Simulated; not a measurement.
# La_Li in LiF (Fm-3m), charge +2

Wanted: the geometry of La_Li at charge +2 in LiF (Fm-3m), and the states that it brings. We take a cell of 54 host atoms with 1 Li taken out and 1 La put in.

Calculated with an electronic-structure code; plane-wave PAW DFT, PBEsol; relaxation and single points of a defect supercell at fixed charge in a uniform background.

## (1) Set-up

The cell holds 54 atoms: 26 Li, 27 F and 1 La. Its edges and angles: a = 8.499 Å, b = 8.499 Å, c = 8.499 Å, α = 60.0°, β = 60.0°, γ = 60.0°. It derives from LiF (space group Fm-3m). Nearest the centre at fractional (0.667, 0.667, 0.333): La51 at 0.00 Å, F28 at 2.00 Å, F34 at 2.00 Å, F32 at 2.00 Å, F44 at 2.00 Å, F46 at 2.00 Å, F50 at 2.00 Å, Li13 at 2.83 Å. The cell carries charge +2.

As a file:

```xyz
54
Lattice="0.0000 6.0099 6.0099 6.0099 0.0000 6.0099 6.0099 6.0099 0.0000" Properties=species:S:1:pos:R:3 pbc="T T T"
Li    0.0000    0.0000    0.0000
F     2.0033    2.0033    2.0033
Li    2.0033    2.0033    0.0000
F     4.0066    4.0066    2.0033
Li    4.0066    4.0066    0.0000
F     6.0099    6.0099    2.0033
Li    2.0033    0.0000    2.0033
F     4.0066    2.0033    4.0066
Li    4.0066    2.0033    2.0033
F     6.0099    4.0066    4.0066
Li    6.0099    4.0066    2.0033
F     8.0132    6.0099    4.0066
Li    4.0066    0.0000    4.0066
F     6.0099    2.0033    6.0099
Li    6.0099    2.0033    4.0066
F     8.0132    4.0066    6.0099
Li    8.0132    4.0066    4.0066
F    10.0165    6.0099    6.0099
Li    0.0000    2.0033    2.0033
F     2.0033    4.0066    4.0066
Li    2.0033    4.0066    2.0033
F     4.0066    6.0099    4.0066
Li    4.0066    6.0099    2.0033
F     6.0099    8.0132    4.0066
Li    2.0033    2.0033    4.0066
F     4.0066    4.0066    6.0099
Li    4.0066    4.0066    4.0066
F     6.0099    6.0099    6.0099
Li    6.0099    6.0099    4.0066
F     8.0132    8.0132    6.0099
Li    4.0066    2.0033    6.0099
F     6.0099    4.0066    8.0132
Li    6.0099    4.0066    6.0099
F     8.0132    6.0099    8.0132
Li    8.0132    6.0099    6.0099
F    10.0165    8.0132    8.0132
Li    0.0000    4.0066    4.0066
F     2.0033    6.0099    6.0099
Li    2.0033    6.0099    4.0066
F     4.0066    8.0132    6.0099
Li    4.0066    8.0132    4.0066
F     6.0099   10.0165    6.0099
Li    2.0033    4.0066    6.0099
F     4.0066    6.0099    8.0132
Li    4.0066    6.0099    6.0099
F     6.0099    8.0132    8.0132
Li    6.0099    8.0132    6.0099
F     8.0132   10.0165    8.0132
Li    4.0066    4.0066    8.0132
F     6.0099    6.0099   10.0165
La    6.0099    6.0099    8.0132
F     8.0132    8.0132   10.0165
Li    8.0132    8.0132    8.0132
F    10.0165   10.0165   10.0165
```

Known beforehand: the electronic dielectric constant, 2.09, and the static one, 9.46, from a response run on this crystal (DFPT, PBEsol) at that run's own cell.

The cell's shortest repeat is 8.5 Å.

## (2) Relaxing the atoms, PBEsol

Random displacements of about 0.05 Å break the site symmetry at the start, so that the relaxation can reach a distorted minimum if there is one. Forces are taken at one point at (¼, ¼, ¼). The cell holds 2 electrons fewer than the neutral one, with a uniform background that keeps it neutral on the whole.

Input file qp2.relax/input.yaml:

```yaml
crystal:
  lattice:
    - [0.0, 2.00329385, 2.00329385]
    - [2.00329385, 0.0, 2.00329385]
    - [2.00329385, 2.00329385, 0.0]
  atoms:
    - { symbol: Li, position: [0.0, 0.0, 0.0] }
    - { symbol: F, position: [0.5, 0.5, 0.5] }
  supercell: [3, 3, 3]
  defects: [{ substitution: { at: 50, symbol: La } }]
total_charge: 2
basis:
  ecutwfc: 420
  xc_grid: 2
hamiltonian:
  xc: pbesol
  pseudopotentials: { kind: paw, paw: { folder: soft_1 }, xc_functional: pbe }
kpoints:
  mp_grid: { grid: [1, 1, 1], shift: [0.25, 0.25, 0.25] }
scf:
  occupations: { method: fixed }
  max_iter: 80
output:
  forces: true
  charged_corrections: { epsilon: 2.09, static_epsilon: 9.46 }
relax:
  f_tol: 0.02
  max_steps: 80
  random_displacement: { amplitude: 0.05, seed: 2959 }
checkpoint:
  write: "../qp2.relax.run"
  compress: false
  write_wavefunctions: true
  write_every: 100000
```

Command:

```bash
$ dft run input.yaml --threads 4 --pin off --max-ram 7536MiB --backend cpu --events-out ev --progress --plain --runs-dir out
```

Numbers of over 12 decimals in the logs are rounded to 6 here.

Log:

```text
[... repeated set-up lines and file paths are left out, and long positions are rounded to six places ...]
Engine: dft, aarch64-unknown-linux-gnu
Pseudopotentials: kind: paw
Pseudopotential: Li, paw, valence charge 3, recommended cutoff 420 eV (normal), soft_1/Li.paw
Pseudopotential: F, paw, valence charge 7, recommended cutoff 420 eV (normal), soft_1/F.paw
Pseudopotential: La, paw, valence charge 11, recommended cutoff 420 eV (normal), soft_1/La.paw
Functional definition: PBEsol
  exchange = pbesol_x
  correlation = pbesol_c
Crystal: 54 atoms, lattice volume = 434.138 Å³
Basis set: ecut = 420 eV, 8441 PW (Γ), exchange–correlation on 120×120×120 points (8 copies of the dense FFT grid, shifted against one another)
Bands: 192, of which v1, the nominal top of the filled ones, is band 138 counted from 1 (137 counted from 0)
Symmetry: 1 space group operations
k-points: 1
Non-local potential: Li, projectors of the file, l = 0: 3, l = 1: 2, l = 2: 1
Non-local potential: F, projectors of the file, l = 0: 2, l = 1: 2, l = 2: 1
Non-local potential: La, projectors of the file, l = 0: 3, l = 1: 2, l = 2: 2, l = 3: 3
PAW form: soft (Blöchl's): semilocal exchange-correlation on the pseudo side does not see the compensation charge
PAW frozen core: F, regenerated for the run's functional, and the local potential with it (the file was generated under x = pbe(κ = 0.804, μ = 0.219515), c = pbe(β = 0.066725))
PAW frozen core: La, regenerated for the run's functional, and the local potential with it (the file was generated under x = pbe(κ = 0.804, μ = 0.219515), c = pbe(β = 0.066725))
PAW one-centre angular grid: Li, 110 points (default); XC on 64 Gauss nodes
PAW one-centre angular grid: F, 110 points (default); XC on 64 Gauss nodes
PAW one-centre angular grid: La, 590 points (default); XC on 64 Gauss nodes
Initial density: superposition of atomic densities (chi_scale 0.1, normalization cell, long waves kept (reshape's long-wave potential 0.21 eV rms))
Initial wavefunctions: pseudopotential atomic-orbital guess
Functional: x = pbesol(κ = 0.804, μ = 0.123457), c = pbesol(β = 0.046)
SCF iter   1: F=—  HF=-33150.329016 eV  |F-HF|=—  |Δ(HF+E_count)|=         —  Δρ=3.48e-1  dr2=9.60e2  ethr=3.10e-3  ⟨swp⟩=4.0  Hψ=570  notcnv=0  defer=47
preconditioner: auto → Resta (q_TF=auto, 2.530 Å⁻¹)  ε∞=3.3  [insulator: Δε(μ)=0.062 eV  Ē_g=17.476 eV  n_scr=112 (ndim 8)  ℏωp=26.6 eV  f_vac=0.000  ε∞_Penn≈3.3]
SCF iter   2: F=—  HF=-33246.874706 eV  |F-HF|=—  |Δ(HF+E_count)|=    9.65e1  Δρ=2.23e-1  dr2=3.72e2  ethr=3.10e-3  ⟨swp⟩=6.0  Hψ=539  notcnv=0  defer=48
SCF iter   3: F=—  HF=-33173.138315 eV  |F-HF|=—  |Δ(HF+E_count)|=    7.37e1  Δρ=1.17e-1  dr2=6.43e1  ethr=3.10e-3  ⟨swp⟩=4.0  Hψ=423  notcnv=0  defer=48
SCF iter   4: F=—  HF=-33154.084887 eV  |F-HF|=—  |Δ(HF+E_count)|=    1.91e1  Δρ=6.60e-2  dr2=2.53e1  ethr=3.10e-3  ⟨swp⟩=2.0  Hψ=321  notcnv=0  defer=48
SCF iter   5: F=—  HF=-33145.764110 eV  |F-HF|=—  |Δ(HF+E_count)|=    8.32e0  Δρ=3.79e-2  dr2=9.28e0  ethr=3.10e-3  ⟨swp⟩=3.0  Hψ=328  notcnv=0  defer=52
SCF iter   6: F=—  HF=-33142.883071 eV  |F-HF|=—  |Δ(HF+E_count)|=    2.88e0  Δρ=1.75e-2  dr2=3.03e0  ethr=3.10e-3  ⟨swp⟩=2.0  Hψ=318  notcnv=0  defer=52
SCF iter   7: F=—  HF=-33141.556230 eV  |F-HF|=—  |Δ(HF+E_count)|=    1.33e0  Δρ=4.00e-3  dr2=2.01e-1  ethr=1.10e-3  ⟨swp⟩=4.0  Hψ=336  notcnv=0  defer=51
SCF iter   8: F=—  HF=-33141.473117 eV  |F-HF|=—  |Δ(HF+E_count)|=   8.31e-2  Δρ=2.38e-3  dr2=2.45e-2  ethr=7.27e-5  ⟨swp⟩=3.0  Hψ=315  notcnv=0  defer=52
SCF iter   9: F=—  HF=-33141.471883 eV  |F-HF|=—  |Δ(HF+E_count)|=   1.23e-3  Δρ=2.08e-3  dr2=1.53e-2  ethr=8.88e-6  ⟨swp⟩=4.0  Hψ=273  notcnv=0  defer=52
SCF iter  10: F=—  HF=-33141.465477 eV  |F-HF|=—  |Δ(HF+E_count)|=   6.41e-3  Δρ=4.13e-4  dr2=1.39e-3  ethr=5.56e-6  ⟨swp⟩=4.0  Hψ=323  notcnv=0  defer=52
SCF iter  11: F=—  HF=-33141.465355 eV  |F-HF|=—  |Δ(HF+E_count)|=   1.22e-4  Δρ=1.03e-4  dr2=5.34e-5  ethr=5.03e-7  ⟨swp⟩=3.0  Hψ=260  notcnv=0  defer=52
SCF iter  12: F=—  HF=-33141.465354 eV  |F-HF|=—  |Δ(HF+E_count)|=   1.59e-6  Δρ=5.55e-5  dr2=1.15e-5  ethr=1.93e-8  ⟨swp⟩=2.0  Hψ=306  notcnv=0  defer=52
SCF iter  13: F=-33141.465350 eV  HF=-33141.465350 eV  |F-HF|=5.52e-7  |Δ(HF+E_count)|=   3.45e-6  Δρ=1.61e-5  dr2=8.45e-7  ethr=3.62e-9  ⟨swp⟩=4.0  Hψ=492  notcnv=0
SCF 1 converged in 13 iterations: F = -33141.465350 eV  dr2 = 8.45e-7
  greatest PAW one-centre occupation: 1.000 electrons in one spin orbital (limit 2), on the Li atom at site 38 (counted from 0), in its partial waves of l = 0
relax step   1: F+E_penalty+E_count = -33141.46534954 eV  Δ(F+E_penalty+E_count) = +0.000e0 eV  max|allowed force component| = 6.866e0 eV/Å  Δτ_max = 0.0000 Å  (13 SCF iters, dr2 threshold 1.00e-5 eV, accepted)
[... the SCF cycles and remarks between the steps are left out from here to the last step ...]
relax step   2: F+E_penalty+E_count = -33146.02615515 eV  Δ(F+E_penalty+E_count) = -4.561e0 eV  max|allowed force component| = 9.185e-1 eV/Å  Δτ_max = 0.1961 Å  (7 SCF iters, dr2 threshold 1.00e-4 eV, accepted)
relax step   3: F+E_penalty+E_count = -33146.90244344 eV  Δ(F+E_penalty+E_count) = -8.763e-1 eV  max|allowed force component| = 2.874e-1 eV/Å  Δτ_max = 0.1162 Å  (6 SCF iters, dr2 threshold 5.27e-5 eV, accepted)
relax step   4: F+E_penalty+E_count = -33147.02858794 eV  Δ(F+E_penalty+E_count) = -1.261e-1 eV  max|allowed force component| = 6.641e-2 eV/Å  Δτ_max = 0.0664 Å  (6 SCF iters, dr2 threshold 5.16e-6 eV, accepted)
SCF iter   1: F=—  HF=-33147.041795 eV  |F-HF|=—  |Δ(HF+E_count)|=         —  Δρ=3.17e-3  dr2=2.80e-2  ethr=1.02e-4  ⟨swp⟩=5.0  Hψ=378  notcnv=0  defer=50
SCF iter   2: F=—  HF=-33147.041030 eV  |F-HF|=—  |Δ(HF+E_count)|=   7.64e-4  Δρ=1.62e-3  dr2=7.81e-3  ethr=1.01e-5  ⟨swp⟩=2.0  Hψ=202  notcnv=0  defer=52
SCF iter   3: F=—  HF=-33147.041275 eV  |F-HF|=—  |Δ(HF+E_count)|=   2.44e-4  Δρ=5.51e-4  dr2=8.65e-4  ethr=2.83e-6  ⟨swp⟩=3.0  Hψ=267  notcnv=0  defer=52
SCF iter   4: F=—  HF=-33147.041083 eV  |F-HF|=—  |Δ(HF+E_count)|=   1.92e-4  Δρ=1.32e-4  dr2=6.12e-5  ethr=3.13e-7  ⟨swp⟩=2.0  Hψ=256  notcnv=0  defer=50
SCF iter   5: F=—  HF=-33147.041438 eV  |F-HF|=—  |Δ(HF+E_count)|=   3.56e-4  Δρ=3.19e-5  dr2=3.27e-6  ethr=2.22e-8  ⟨swp⟩=2.0  Hψ=251  notcnv=0  defer=47
SCF iter   6: F=—  HF=-33147.041440 eV  |F-HF|=—  |Δ(HF+E_count)|=   1.68e-6  Δρ=2.47e-5  dr2=1.49e-6  ethr=1.18e-9  ⟨swp⟩=2.0  Hψ=271  notcnv=0  defer=47
SCF iter   7: F=-33147.041440 eV  HF=-33147.041440 eV  |F-HF|=5.48e-9  |Δ(HF+E_count)|=   3.33e-7  Δρ=2.80e-6  dr2=2.42e-8  ethr=3.62e-11  ⟨swp⟩=3.0  Hψ=617  notcnv=0
SCF 5 converged in 7 iterations: F = -33147.041440 eV  dr2 = 2.42e-8
relax step   5: F+E_penalty+E_count = -33147.04143983 eV  Δ(F+E_penalty+E_count) = -1.285e-2 eV  max|allowed force component| = 9.261e-3 eV/Å  Δτ_max = 0.0346 Å  (7 SCF iters, accepted)
NSCF: frozen V_eff on 1 k-points
the band table was solved once a step of the walk had ended and its energy, with any forces and stress, was formed, with the checks that follow a solve (914 applications of the Hamiltonian). They found nothing against the state; [...]
SCF converged after 7 iterations
Free energy (F): -33147.041440 eV
Harris-Foulkes:  -33147.041440 eV  (|F-HF|=5.48e-9)
Internal energy: -33147.041440 eV  (E = F + TS)
E sigma→0 (E₀):  -33147.041440 eV
Fermi energy:    1.974815 eV
--- Per-component energies (eV) ---
  E_band       = -2924.680087
  E_kinetic    = 5993.433891
  E_local      = -17347.195786  (includes V_loc(G=0)·N_el)
  E_nonlocal   = 1947.136783
  E_hartree    = 6034.308605
  E_xc         = -2441.451872
  E_vxc        = -3115.410775  (∫ρ·V_xc dr)
  E_paw        = -11270.890674  (= ΣΔE_a)
  E_vpaw       = -2471.283222  (= ΣTr[D̂ρ^β])
  E_aug_tail   = 0.025473  (compensation charges beyond the density's cutoff)
  E_ewald      = -16063.722848
  E_core_change = 1.314988  (= ΣΔE_core)
  E_smearing   = -0.000000  (= −TS)
  E_closure    = -0.000000  (closes the sum)
  E_deformation_potential = 33.997064  (in the stress; not in F)
  Σ components = -33147.041440   (vs F -33147.041440, Δ=0.00e0)
--- Forces (eV/Å), atoms counted from 1 ---
  atom   1  Li     0.00210628     0.00072181     0.00422999
  atom   2  F     -0.00504265    -0.00473540    -0.00027438
  [... 25 atoms left out ...]
  atom  28  F      0.00132945     0.00496631     0.00057334
  [... 3 atoms left out ...]
  atom  32  F      0.00882344     0.00308482     0.00636390
  [... 1 atom left out ...]
  atom  34  F     -0.00055266    -0.00897264     0.00084322
  atom  35  Li     0.00111722    -0.00127628    -0.00108699
  [... 8 atoms left out ...]
  atom  44  F      0.00045484     0.00875726     0.00220191
  [... 1 atom left out ...]
  atom  46  F     -0.00925958     0.00187222    -0.00619900
  atom  47  Li     0.00045188     0.00053227    -0.00138672
  [... 2 atoms left out ...]
  atom  50  F     -0.00055312    -0.00820473    -0.00101072
  atom  51  La     0.00074762    -0.00329504    -0.00023804
  [... 1 atom left out ...]
  atom  53  Li     0.00351141     0.00446080    -0.00203318
  [... 1 atom left out ...]
  max |Σ_I F_I| component: 1.55e-4 eV/Å
--- Charged-cell corrections in eV (Makov–Payne, q = +2.000 e, ε = 9.460) ---
  F (periodic)     = -33147.041440  (uncorrected; the corrections below are reported, never added to it)
  E_corr1          = +1.161237  (monopole, q²α_M/2εL)
  F Makov-Payne    = -33145.880202  (F + E_corr1; no measured alignment; for a localised charge, not one spread in a band: unchecked)
  no potential alignment in this run, which stands beside a crystal: run the host's input off dft write-host-input, and read the two finished runs by dft place-levels (neither reads a slab, a wire or a sheet, whose cell leaves a vacuum)
--- Band table (eV) ---
  k-point 0: bands = ["-38.1517", "-38.1383", "-38.1363", "-38.1359", [... 184 left out ...] "17.9128", "18.4797", "18.4906", "18.6252"]
--- Relaxed structure (5 steps of the walk, 5 accepted, 0 SCFs on fresh bases) ---
  F+E_penalty+E_count = -33147.04143983 eV   max|allowed force component| = 9.261e-3 eV/Å
  atoms:
    - { symbol: Li, position: [0.007907, 0.006701, -0.007569] }
    - { symbol: F, position: [0.167361, 0.166530, 0.165107] }
    [... 25 atoms left out ...]
    - { symbol: F, position: [0.482365, 0.480654, 0.519566] }
    [... 3 atoms left out ...]
    - { symbol: F, position: [0.481340, 0.852632, 0.146763] }
    [... 1 atom left out ...]
    - { symbol: F, position: [0.481425, 0.850968, 0.519802] }
    - { symbol: Li, position: [0.311458, 0.666122, 0.689594] }
    [... 8 atoms left out ...]
    - { symbol: F, position: [0.853778, 0.480610, 0.147735] }
    [... 1 atom left out ...]
    - { symbol: F, position: [0.852247, 0.480835, 0.518326] }
    - { symbol: Li, position: [0.667422, 0.310457, 0.688978] }
    [... 2 atoms left out ...]
    - { symbol: F, position: [0.854155, 0.851294, 0.146921] }
    - { symbol: La, position: [0.666837, 0.667565, 0.332071] }
    [... 1 atom left out ...]
    - { symbol: Li, position: [0.667303, 0.666420, 0.689233] }
    [... 1 atom left out ...]
```

Wall time 26 s (4 threads of Arm Neoverse V1, shared host); peak memory 0.85 GiB; 95 s of CPU time.

Relaxation path:

```
step  energy less that of the first step (eV)  largest force component (eV/Å)
   1                                   0.0000                          6.8656
   2                                  -4.5608                          0.9185
   3                                  -5.4371                          0.2874
   4                                  -5.5632                          0.0664
   5                                  -5.5761                          0.0093
```

The atoms that moved most (Å, from the sites as typed, ahead of the random displacement, the mean shift of all atoms taken out):

```
atom      dx      dy      dz  length
 F32   0.000  -0.235   0.001   0.235
 F50  -0.007   0.004   0.230   0.230
 F34   0.229   0.005  -0.009   0.229
 F44  -0.227   0.006   0.003   0.227
 F28   0.005   0.009  -0.225   0.225
 F46  -0.001   0.221  -0.004   0.221
Li37  -0.001  -0.142   0.141   0.201
Li21   0.141  -0.142  -0.002   0.200
```

The largest force component ends at 0.0093 eV/Å, within the tolerance of 0.02 eV/Å. The energy fell by 5.58 eV, counted from the randomly displaced start.

Neighbours of La51 at the end:

```
atom  distance (Å)
 F32         2.228
 F50         2.230
 F34         2.231
 F44         2.231
 F28         2.232
 F46         2.234
Li37         3.025
Li21         3.026
Li49         3.027
Li33         3.028
Li13         3.028
Li39         3.028
Li35         3.030
Li45         3.032
Li15         3.032
Li53         3.033
```

(Continued in part 2 of 2.)

[Logs are printed without paths, hosts, clocks, repeated set-up lines and the standing remarks that a program may print on its own settings, such as how far it seeks lower states.]

[Hosts, paths, dates, database ids (printed as entryN), source tags and the programs' standing remarks are cut or masked in the printed files.]

[A defect's name tells the site on which it was built; relaxed atoms can leave that site.]

[For some hosts the program warned that the k-mesh of the response run may be too coarse for force constants and the static dielectric constant; such warnings are not shown here.]
